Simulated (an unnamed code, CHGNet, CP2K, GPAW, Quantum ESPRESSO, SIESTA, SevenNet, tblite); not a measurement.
# How far do other methods lie from plane waves? Void in Rb2H4Pd (98 atoms)

One geometry of void in Rb2H4Pd (98 atoms) is solved by several programs and methods. How far do their forces lie from a plane-wave PBE run?

Results are calculated, not measured.

In doubt: a PseudoDojo file used here is known to give poor structures and forces (SIESTA), which bears on pressures, cells, forces and phonons.

### Step 1. The cell

The cell holds 98 atoms (28 Rb, 56 H and 14 Pd), with edges of 11.65, 11.65 and 16.99 Å. Recipe: P4_2/mnm (COD entry) Rb2H4Pd (cell 5.827, 5.827, 8.495, 90, 90, 90), 2 x 2 x 2 conventional cells, the 4 Rb, 8 H, 2 Pd nearest the centre removed; not relaxed, displaced by a Gaussian of 0.02 Å. Then every atom was moved at random, 0.02 Å r.m.s. a Cartesian component (hydrogen 0.6 of that). The density is 2.83 g/cm³.

### Step 2. The reference input

Quantum ESPRESSO 7.5: Kohn-Sham DFT, PBE, SSSP efficiency 1.3.0 pseudopotentials, plane waves. Its input, pw.in:

```
&control
  calculation = 'scf'
  pseudo_dir = './pseudo'
  outdir = './tmp'
  disk_io = 'none'
  tprnfor = .true.
  tstress = .true.
/
&system
  ibrav = 0
  nat = 98
  ntyp = 3
  ecutwfc = 45
  ecutrho = 360
  nosym = .true.
  occupations = 'smearing'
  smearing = 'fd'
  degauss = 0.003675
/
&electrons
  conv_thr = 4.9e-07
  electron_maxstep = 100
  mixing_beta = 0.2
  mixing_mode = 'local-TF'
  diagonalization = 'david'
/
ATOMIC_SPECIES
Rb 85.468 Rb.upf
H 1.008 H.upf
Pd 106.420 Pd.upf
CELL_PARAMETERS angstrom
11.65400 0.00000 0.00000
0.00000 11.65400 0.00000
0.00000 0.00000 16.99000
ATOMIC_POSITIONS crystal
Rb 0.00074 0.24807 0.12778
Rb 0.00180 0.25173 0.37561
Rb 0.25216 0.99717 0.12575
Rb 0.24938 0.00019 0.37471
[... 92 atom lines left out ...]
H 0.50083 0.50066 0.90141
Pd 0.75070 0.74844 0.74931
K_POINTS gamma
```

```console
$ OMP_NUM_THREADS=1 mpirun -np 4 pw.x -in pw.in > output.txt
```

Elapsed: 6.1 min, on 4 MPI ranks of Arm Neoverse V2, shared host; peak memory 3.8 GiB; 25 min of CPU time.

It converged with an r.m.s. force component of 0.36 eV/Å and a pressure of 7.0e-4 GPa.

### Step 3. The other programs

- CHGNet: machine-learned potential, published weights.
- CP2K 2026.2: Gaussian basis with GTH pseudopotentials and a plane-wave density; labels give functional, basis (MOLOPT sets; SR short-range, UZH the newer set with its own potentials), grid cutoff/relative cutoff and solver (OT: orbital transformation; TRS4, TC2, SIGN: linear-scaling purification with its sparsity filter), or its built-in tight binding.
- GPAW 26.7.0: PAW with atomic orbitals (LCAO), plane waves or a real-space grid of spacing h.
- Quantum ESPRESSO 7.5: plane waves; labels (QE) give functional, pseudopotential set and cutoffs of waves/density.
- SIESTA 5.4.2: numerical atomic orbitals, whose automatically made sets are far from complete, with PseudoDojo norm-conserving potentials that we converted to its format (checked against plane waves on the same files for H, C, O, Si, Ge and Ca alone); labels give functional, basis size, energy shift and mesh cutoff.
- SevenNet: machine-learned potential, published weights.
- tblite 0.8.0: extended tight binding, driven from Python.

All use the same cell and atoms, and the electronic-structure runs the same k-mesh.

### Step 4. Side by side

Differences are against the reference: forces as r.m.s. over components, share as that over the reference's r.m.s. force, slope as the fitted ratio of a run's forces to the reference's.

| run | Δ force, r.m.s. (meV/Å) | share (%) | slope | Δ pressure (GPa) | cores | CPU time | memory (GiB) |
| --- | --- | --- | --- | --- | --- | --- | --- |
| reference | - | - | - | - | 4 | 25 min | 3.8 |
| CHGNet 0.3.0 potential | 184 | 51.0 | 0.752 | -0.182 | 1 | - | - |
| CP2K PBE, DZVP-MOLOPT-SR, 300/50 Ry, diagonalisation (coarse) | 54.3 | 15.1 | 1.083 | -0.19 | 2 | - | - |
| CP2K PBE, DZVP-MOLOPT-SR, 600/50 Ry, diagonalisation | 54.4 | 15.1 | 1.084 | -0.191 | 2 | - | - |
| GPAW PBE, LCAO dzp, h 0.2 Å | 41.2 | 11.4 | 0.984 | - | 1 | - | - |
| QE PBE, sssp-1.3.0-efficiency, 30/240 Ry (coarse) | 14.3 | 3.98 | 0.974 | -16.0 | 4 | 14 min | 2.2 |
| SIESTA PBE, DZP, shift 0.005 Ry, mesh 300 Ry | 45.5 | 12.6 | 1.003 | 0.700 | 2 | - | - |
| SIESTA PBE, DZP, shift 0.01 Ry, mesh 300 Ry | 33.8 | 9.37 | 1.060 | 0.304 | 2 | - | - |
| SIESTA PBE, TZP, shift 0.01 Ry, mesh 300 Ry | 33.6 | 9.33 | 1.061 | 0.176 | 2 | - | - |
| SIESTA PBEsol, DZP, shift 0.01 Ry, mesh 300 Ry | 60.7 | 16.8 | 1.113 | -0.755 | 2 | - | - |
| SevenNet 0 potential | 142 | 39.5 | 0.900 | 0.0522 | 1 | - | - |
| SevenNet l3i5 potential | 164 | 45.5 | 1.006 | -0.0239 | 1 | - | - |
| tblite GFN1-xTB | 223 | 61.8 | 0.756 | -5.27 | 1 | - | - |

Rows marked coarse were listed beforehand as settings not expected to be converged; some can still land near the reference.

Runs without a result: GPAW RPBE, LCAO dzp, h 0.2 Å (cut off at its time limit); GPAW PBE, LCAO szp(dzp), h 0.2 Å (cut off at its time limit).

CPU time is summed over cores on shared hosts, so it is rough.

### Step 5. What came out

Forces lie from 4.0 % (QE PBE, sssp-1.3.0-efficiency, 30/240 Ry, coarse) to 62 % (tblite GFN1-xTB) of the reference's r.m.s. force of 0.36 eV/Å away from it. The PBE runs in local orbitals, coarse settings apart, differ by 9.3 % (SIESTA PBE, TZP, shift 0.01 Ry, mesh 300 Ry) to 15 % (CP2K PBE, DZVP-MOLOPT-SR, 600/50 Ry, diagonalisation); basis, grid and potentials can all enter. Tight binding differs by 62 % (tblite GFN1-xTB); it is another model, with fitted parameters of its own, and the xTB methods hold dispersion. Machine-learned potentials differ by 39 % (SevenNet 0 potential) to 51 % (CHGNet 0.3.0 potential); they were trained on other programs' data. Among those trained on PBE data the slope goes as low as 0.75, with a correlation of 0.86, so directions differ as well as sizes.

Rows with another functional or a dispersion term differ by 17 % (SIESTA PBEsol, DZP, shift 0.01 Ry, mesh 300 Ry), which mixes the change of model with differences of basis and potentials. Runs with settings chosen to be coarse differ by 4.0 % (QE PBE, sssp-1.3.0-efficiency, 30/240 Ry) to 15 % (CP2K PBE, DZVP-MOLOPT-SR, 300/50 Ry, diagonalisation), their programs' other errors included. From CP2K PBE, DZVP-MOLOPT-SR, 300/50 Ry, diagonalisation to the finer CP2K PBE, DZVP-MOLOPT-SR, 600/50 Ry, diagonalisation the share goes from 15.1 to 15.1 %, so the grid isn't what parts these runs from the reference. Pressures at PBE, coarse settings apart, lie -0.19 to +0.70 GPa from the reference's.

Caveats: Periodic xTB results under one method name differ between programs and library versions. The potentials hold different valence shells: 560 electrons in the reference, 532 in GPAW; this bears on differences. The reference's pressure holds the uncorrected Pulay stress of its 45 Ry basis, so small pressure differences may be the reference's own error. A potential file of the SIESTA runs is in doubt, which bears on their forces and pressure. Machine-learned potentials mimic data converged in k, so the reference's own k-point error enters their differences. The runs have no spin polarisation, so any moments at edges, vacancies or dangling bonds can't form. The electronic-structure runs sample only Γ, in a cell whose shortest periodic width is 12 Å, which is coarse for a cell with partly filled levels. The reference's 45/360 Ry lie under the cutoffs that SSSP recommends for H (60/480 Ry). Spin–orbit coupling is left out. Where levels are smeared, the DFT runs use Fermi–Dirac occupations at 580 K (0.05 eV), and energies are free energies. The atoms were displaced at random, and shares hang on the size of the forces that this gives. The reference's cutoffs and mesh weren't converged further here.

[Logs are printed without paths, hosts, clocks, repeated set-up lines and the standing remarks that a program may print on its own settings, such as how far it seeks lower states.]

[Hosts, paths, dates, database ids (printed as entryN), source tags and the programs' standing remarks are cut or masked in the printed files.]

[Cells were taken only where this reference lay near another plane-wave run.]
